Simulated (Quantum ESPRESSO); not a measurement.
**BeS (F-43m): a volume series of phonon spectra**

Which modes of BeS drive its thermal expansion?

What experiment has found for this phase:
- heat capacity C_P per formula unit 34.2 J/mol/K and bulk modulus 105 GPa near room temperature (given in “High-Throughput Prediction of Finite-Temperature Properties using the Quasi-Harmonic Approximation”, 2016, arXiv:1603.06924)

Program: Quantum ESPRESSO 7.5. Level of theory: DFT PBE+D3(BJ), scalar-relativistic, plane waves, GBRV ultrasoft pseudopotentials. Results are calculated unless marked as measured.

The database entry behind the starting cell differs from later determinations by our own check (0.1 to 0.3 % short, probably kX units), so it need not match the best structure at ambient conditions.

### 1. The structure

The structure is cubic, space group F-43m (No. 216). Conventional cell: a = 4.850 Å, b = 4.850 Å, c = 4.850 Å, α = 90.00°, β = 90.00°, γ = 90.00°. Be has 4 S at 2.10 Å nearest. S has 4 Be at 2.10 Å nearest. Farther neighbours and most contacts between anions are not listed.

### 2. Probe on a coarse mesh

A cheap single point shows whether the cell is a metal or an insulator and how far it is from rest; that sets the k-mesh and the occupations of what follows.

File probe.in:

```
 &control
    calculation='scf',
    prefix='x',
    outdir='./tmp',
    pseudo_dir='./pseudo',
    tprnfor=.true.,
    tstress=.true.,
    verbosity='high',
 /
 &system
    ibrav=0,
    nat=2,
    ntyp=2,
    ecutwfc=45.0,
    ecutrho=270.0,
    occupations='smearing',
    smearing='gaussian',
    degauss=0.01,
    vdw_corr='grimme-d3',
    dftd3_version=4,
    dftd3_threebody=.false.,
 /
 &electrons
    conv_thr=1.0d-07,
    mixing_beta=0.7,
    electron_maxstep=100,
 /
ATOMIC_SPECIES
 Be      9.0122  Be.upf
 S      32.0600  S.upf
CELL_PARAMETERS angstrom
     0.000000000    2.425000000    2.425000000
     2.425000000    0.000000000    2.425000000
     2.425000000    2.425000000    0.000000000
ATOMIC_POSITIONS crystal
 Be     0.000000000   0.000000000   0.000000000
 S      0.250000000   0.250000000   0.250000000
K_POINTS automatic
 6 6 6 0 0 0
```

Command:

```sh
$ OMP_NUM_THREADS=1 mpirun -n 8 pw.x -nk 8 -in probe.in > probe.out
```

The program printed:

```text
Program PWSCF v.7.5

     This program is part of the open-source Quantum ESPRESSO suite
     for quantum simulation of materials; please cite
         "P. Giannozzi et al., J. Phys.:Condens. Matter 21 395502 (2009);
         "P. Giannozzi et al., J. Phys.:Condens. Matter 29 465901 (2017);
         "P. Giannozzi et al., J. Chem. Phys. 152 154105 (2020);
     in publications or presentations arising from this work. More details at

     Message from routine setup:
     using ibrav=0 with symmetry is DISCOURAGED, use correct ibrav instead

     G-vector sticks info
     --------------------
     sticks:   dense  smooth     PW     G-vecs:    dense   smooth      PW
     Sum         769     511    163                14331     7799    1411

     Using Slab Decomposition

     bravais-lattice index     =            0
     lattice parameter (alat)  =       6.4808  a.u.
     unit-cell volume          =     192.4695 (a.u.)^3
     number of atoms/cell      =            2
     number of atomic types    =            2
     number of electrons       =        10.00
     number of Kohn-Sham states=            9
     kinetic-energy cutoff     =      45.0000  Ry
     charge density cutoff     =     270.0000  Ry
     scf convergence threshold =      1.0E-07
     mixing beta               =       0.7000
     number of iterations used =            8  plain     mixing
     Exchange-correlation=  SLA  PW   PBX  PBC
                           (   1   4   3   4   0   0   0)

     celldm(1)=   6.480755  celldm(2)=   0.000000  celldm(3)=   0.000000
     celldm(4)=   0.000000  celldm(5)=   0.000000  celldm(6)=   0.000000

     crystal axes: (cart. coord. in units of alat)
               a(1) = (   0.000000   0.707107   0.707107 )
               a(2) = (   0.707107   0.000000   0.707107 )
               a(3) = (   0.707107   0.707107   0.000000 )

     reciprocal axes: (cart. coord. in units 2 pi/alat)
               b(1) = ( -0.707107  0.707107  0.707107 )
               b(2) = (  0.707107 -0.707107  0.707107 )
               b(3) = (  0.707107  0.707107 -0.707107 )

     PseudoPot. # 1 for Be read from file:
     ./pseudo/Be.upf
     Pseudo is Ultrasoft, Zval =  4.0
     Using radial grid of  769 points,  6 beta functions with:
                l(1) =   0
                l(2) =   0
                l(3) =   0
                l(4) =   1
                l(5) =   1
                l(6) =   2
     Q(r) pseudized with 10 coefficients,  rinner =    1.000   1.000   1.000
                                                       1.000   1.000

     PseudoPot. # 2 for S  read from file:
     ./pseudo/S.upf
     Pseudo is Ultrasoft + core correction, Zval =  6.0
     Using radial grid of  907 points,  6 beta functions with:
                l(1) =   0
                l(2) =   0
                l(3) =   1
                l(4) =   1
                l(5) =   2
                l(6) =   2
     Q(r) pseudized with  8 coefficients,  rinner =    1.300   1.300   1.300
                                                       1.300   1.300

     atomic species   valence    mass     pseudopotential
     Be                4.00     9.01220     Be( 1.00)
     S                 6.00    32.06000     S ( 1.00)

     24 Sym. Ops. (no inversion) found

                                    s                        frac. trans.

      isym =  1     identity

 cryst.   s( 1) = (     1          0          0      )
                  (     0          1          0      )
                  (     0          0          1      )

 cart.    s( 1) = (  1.0000000 -0.0000000  0.0000000 )
                  ( -0.0000000  1.0000000  0.0000000 )
                  ( -0.0000000  0.0000000  1.0000000 )

      isym =  2     180 deg rotation - cart. axis [0,0,1]

 cryst.   s( 2) = (     0          1         -1      )
                  (     1          0         -1      )
                  (     0          0         -1      )

 cart.    s( 2) = ( -1.0000000  0.0000000  0.0000000 )
                  (  0.0000000 -1.0000000  0.0000000 )
                  (  0.0000000 -0.0000000  1.0000000 )

      isym =  3     180 deg rotation - cart. axis [0,1,0]

 cryst.   s( 3) = (     0         -1          1      )
                  (     0         -1          0      )
                  (     1         -1          0      )

 cart.    s( 3) = ( -1.0000000 -0.0000000 -0.0000000 )
                  (  0.0000000  1.0000000 -0.0000000 )
                  (  0.0000000  0.0000000 -1.0000000 )

      isym =  4     180 deg rotation - cart. axis [1,0,0]

 cryst.   s( 4) = (    -1          0          0      )
                  (    -1          0          1      )
                  (    -1          1          0      )

 cart.    s( 4) = (  1.0000000  0.0000000 -0.0000000 )
                  ( -0.0000000 -1.0000000 -0.0000000 )
                  ( -0.0000000 -0.0000000 -1.0000000 )

      isym =  5     120 deg rotation - cart. axis [-1,-1,-1]

 cryst.   s( 5) = (     0          0          1      )
[...]
cart.    s( 5) = (  0.0000000  1.0000000 -0.0000000 )
[...]
isym =  6     120 deg rotation - cart. axis [-1,1,1]

 cryst.   s( 6) = (     1         -1          0      )
[...]
cart.    s( 6) = ( -0.0000000 -1.0000000 -0.0000000 )
[...]
isym =  7     120 deg rotation - cart. axis [1,1,-1]

 cryst.   s( 7) = (    -1          1          0      )
[...]
cart.    s( 7) = ( -0.0000000  1.0000000  0.0000000 )
[...]
isym =  8     120 deg rotation - cart. axis [1,-1,1]

 cryst.   s( 8) = (     0          0         -1      )
[...]
cart.    s( 8) = (  0.0000000 -1.0000000  0.0000000 )
[...]
isym =  9     120 deg rotation - cart. axis [1,1,1]

 cryst.   s( 9) = (     0          1          0      )
[...]
cart.    s( 9) = ( -0.0000000  0.0000000  1.0000000 )
[...]
isym = 10     120 deg rotation - cart. axis [-1,1,-1]

 cryst.   s(10) = (    -1          0          1      )
[...]
cart.    s(10) = (  0.0000000 -0.0000000  1.0000000 )
[...]
isym = 11     120 deg rotation - cart. axis [1,-1,-1]

 cryst.   s(11) = (     1          0         -1      )
[...]
cart.    s(11) = (  0.0000000  0.0000000 -1.0000000 )
[...]
isym = 12     120 deg rotation - cart. axis [-1,-1,1]

 cryst.   s(12) = (     0         -1          0      )
[...]
cart.    s(12) = ( -0.0000000 -0.0000000 -1.0000000 )
[...]
1.0000   1.0000   1.0000   1.0000   1.0000   0.0000   0.0000   0.0000
     0.0000

          k =-0.3536-0.3536 0.3536 (   978 PWs)   bands (ev):

   -93.2902  -6.5705  -0.2728   4.4766   4.4766  10.9860  12.0559  12.0559
    16.7266

     occupation numbers
     1.0000   1.0000   1.0000   1.0000   1.0000   0.0000   0.0000   0.0000
     0.0000

          k = 0.2357 0.0000-0.0000 (   966 PWs)   bands (ev):

   -93.2903  -7.7652   3.9768   4.5805   4.5805  10.4944  12.7385  12.7385
    12.7818

     occupation numbers
     1.0000   1.0000   1.0000   1.0000   1.0000   0.0000   0.0000   0.0000
     0.0000

          k = 0.3536 0.1179-0.1179 (   981 PWs)   bands (ev):

   -93.2902  -7.1373   1.8288   4.0288   4.0608  10.6629  12.9654  13.2697
    13.6352

     occupation numbers
     1.0000   1.0000   1.0000   1.0000   1.0000   0.0000   0.0000   0.0000
     0.0000

          k =-0.2357-0.4714 0.4714 (   992 PWs)   bands (ev):

   -93.2902  -6.4598   0.1756   3.3734   3.9680  10.9019  12.9116  13.3469
    15.3504

     occupation numbers
     1.0000   1.0000   1.0000   1.0000   1.0000   0.0000   0.0000   0.0000
     0.0000

          k =-0.1179-0.3536 0.3536 (   975 PWs)   bands (ev):

   -93.2902  -6.6402   0.5639   3.1003   4.4152  11.4210  12.8378  12.9053
    15.7448

     occupation numbers
     1.0000   1.0000   1.0000   1.0000   1.0000   0.0000   0.0000   0.0000
     0.0000

          k = 0.0000-0.2357 0.2357 (   975 PWs)   bands (ev):

[...]
occupation numbers
[...]
k = 0.4714 0.0000-0.0000 (  1002 PWs)   bands (ev):

[...]
occupation numbers
[...]
k =-0.1179-0.5893 0.5893 (   987 PWs)   bands (ev):

[...]
occupation numbers
[...]
k =-0.0000-0.4714 0.4714 (   981 PWs)   bands (ev):

[...]
occupation numbers
[...]
k =-0.7071 0.0000 0.0000 (   982 PWs)   bands (ev):

   -93.2902  -6.0289   0.4970   2.8707   2.8707   8.6217  10.4224  18.2514
    18.2514

     occupation numbers
     1.0000   1.0000   1.0000   1.0000   1.0000   0.0000   0.0000   0.0000
     0.0000

          k =-0.2357-0.4714 0.7071 (   983 PWs)   bands (ev):

   -93.2902  -6.5232   1.1295   2.5224   3.6014  11.2671  12.5203  13.3183
    15.7744

     occupation numbers
     1.0000   1.0000   1.0000   1.0000   1.0000   0.0000   0.0000   0.0000
     0.0000

          k =-0.1179-0.3536 0.5893 (   988 PWs)   bands (ev):

   -93.2902  -6.1419   0.6509   2.0716   3.1258  11.6794  12.5306  14.9471
    15.7505

     occupation numbers
     1.0000   1.0000   1.0000   1.0000   1.0000   0.0000   0.0000   0.0000
     0.0000

          k =-0.7071 0.2357 0.0000 (   978 PWs)   bands (ev):

   -93.2902  -5.9880   0.9168   2.0953   2.3212  10.6544  12.1639  15.5236
    15.9512

     occupation numbers
     1.0000   1.0000   1.0000   1.0000   1.0000   0.0000   0.0000   0.0000
     0.0000

     the Fermi energy is     7.1145 ev

!    total energy              =     -52.54598375 Ry
     estimated scf accuracy    <       0.00000004 Ry
     smearing contrib. (-TS)   =      -0.00000000 Ry
     internal energy E=F+TS    =     -52.54598375 Ry

     The total energy is F=E-TS. E is the sum of the following terms:
     one-electron contribution =     -16.69411859 Ry
     hartree contribution      =       7.98732451 Ry
     xc contribution           =     -13.58206071 Ry
     ewald contribution        =     -30.21282780 Ry
     DFT-D3 Dispersion         =      -0.04430117 Ry

     convergence has been achieved in   6 iterations

     Forces acting on atoms (cartesian axes, Ry/au):

     atom    1 type  1   force =    -0.00000000    0.00000000    0.00000000
     atom    2 type  2   force =    -0.00000000   -0.00000000    0.00000000
     The non-local contrib.  to forces
     atom    1 type  1   force =     0.00000000    0.00000000   -0.00000000
     atom    2 type  2   force =     0.00000000    0.00000000   -0.00000000
     The ionic contribution  to forces
     atom    1 type  1   force =     0.00000000    0.00000000    0.00000000
     atom    2 type  2   force =     0.00000000   -0.00000000    0.00000000
     The local contribution  to forces
     atom    1 type  1   force =     0.00000000   -0.00000000    0.00000000
     atom    2 type  2   force =    -0.00000000   -0.00000000   -0.00000000
     The core correction contribution to forces
     atom    1 type  1   force =     0.00000000    0.00000000    0.00000000
     atom    2 type  2   force =    -0.00000000    0.00000000   -0.00000000
     The Hubbard contrib.    to forces
     atom    1 type  1   force =     0.00000000    0.00000000    0.00000000
     atom    2 type  2   force =     0.00000000    0.00000000    0.00000000
     The SCF correction term to forces
     atom    1 type  1   force =    -0.00000000   -0.00000000   -0.00000000
     atom    2 type  2   force =    -0.00000000    0.00000000    0.00000000

     DFT-D3 dispersion contribution to forces:
     atom    1 type  1   force =    -0.00000000   -0.00000000   -0.00000000
     atom    2 type  2   force =     0.00000000    0.00000000    0.00000000

     Total force =     0.000000     Total SCF correction =     0.000000

     DFT-D3 dispersion Force =     0.000000

     Computing stress (Cartesian axis) and pressure

          total   stress  (Ry/bohr**3)                   (kbar)     P=      -19.26
  -0.00013096   0.00000000   0.00000000          -19.26        0.00        0.00
   0.00000000  -0.00013096   0.00000000            0.00      -19.26        0.00
   0.00000000   0.00000000  -0.00013096            0.00        0.00      -19.26

     kinetic stress (kbar)   5795.56      0.00      0.00
                                0.00   5795.56      0.00
                                0.00      0.00   5795.56

     local   stress (kbar)   -193.09      0.00      0.00
                                0.00   -193.09      0.00
                                0.00      0.00   -193.09

     nonloc. stress (kbar)   2653.22     -0.00     -0.00
                               -0.00   2653.22     -0.00
                               -0.00      0.00   2653.22

     hartree stress (kbar)   2034.91     -0.00      0.00
                               -0.00   2034.91      0.00
                                0.00      0.00   2034.91

     exc-cor stress (kbar)    403.44     -0.00      0.00
                               -0.00    403.44     -0.00
                                0.00     -0.00    403.44

     corecor stress (kbar)  -2980.31      0.00      0.00
                                0.00  -2980.31      0.00
                                0.00      0.00  -2980.31

     ewald   stress (kbar)  -7697.26     -0.00     -0.00
                               -0.00  -7697.26      0.00
                               -0.00      0.00  -7697.26

     hubbard stress (kbar)      0.00      0.00      0.00
                                0.00      0.00      0.00
                                0.00      0.00      0.00

     DFT-D   stress (kbar)    -35.74      0.00      0.00
[...]
XDM     stress (kbar)      0.00      0.00      0.00
[...]
dft-nl  stress (kbar)      0.00      0.00      0.00
                                0.00      0.00      0.00
                                0.00      0.00      0.00

     TS-vdW  stress (kbar)      0.00      0.00      0.00
                                0.00      0.00      0.00
                                0.00      0.00      0.00

     MDB     stress (kbar)      0.00      0.00      0.00
                                0.00      0.00      0.00
                                0.00      0.00      0.00

     3D-RISM stress (kbar)      0.00      0.00      0.00
                                0.00      0.00      0.00
                                0.00      0.00      0.00

     Writing all to output data dir ./tmp/x.save/ :
     XML data file, charge density, pseudopotentials, collected wavefunctions

   JOB DONE.
```

Elapsed: 1.7 s, on 8 MPI ranks of Arm Neoverse V1, shared host; 12 s of CPU time.

A gap read on the k-mesh alone can miss the band edges.

This step gave:

- volume per atom: 14.26 Å³
- pressure: -1.926 GPa
- gap on the k-mesh: 3.112 eV

The start is under -1.9 GPa at this level and looks like an insulator or semiconductor on this mesh.

(Part 1 of 9 ends here.)

[Logs are printed without paths, hosts, clocks, repeated set-up lines and the standing remarks that a program may print on its own settings, such as how far it seeks lower states.]

[Hosts, paths, dates, database ids (printed as entryN), source tags and the programs' standing remarks are cut or masked in the printed files.]

[A step with changed settings may run another functional than the one named; its input shows which.]

[Of the runs on displaced cells, only some may be shown.]
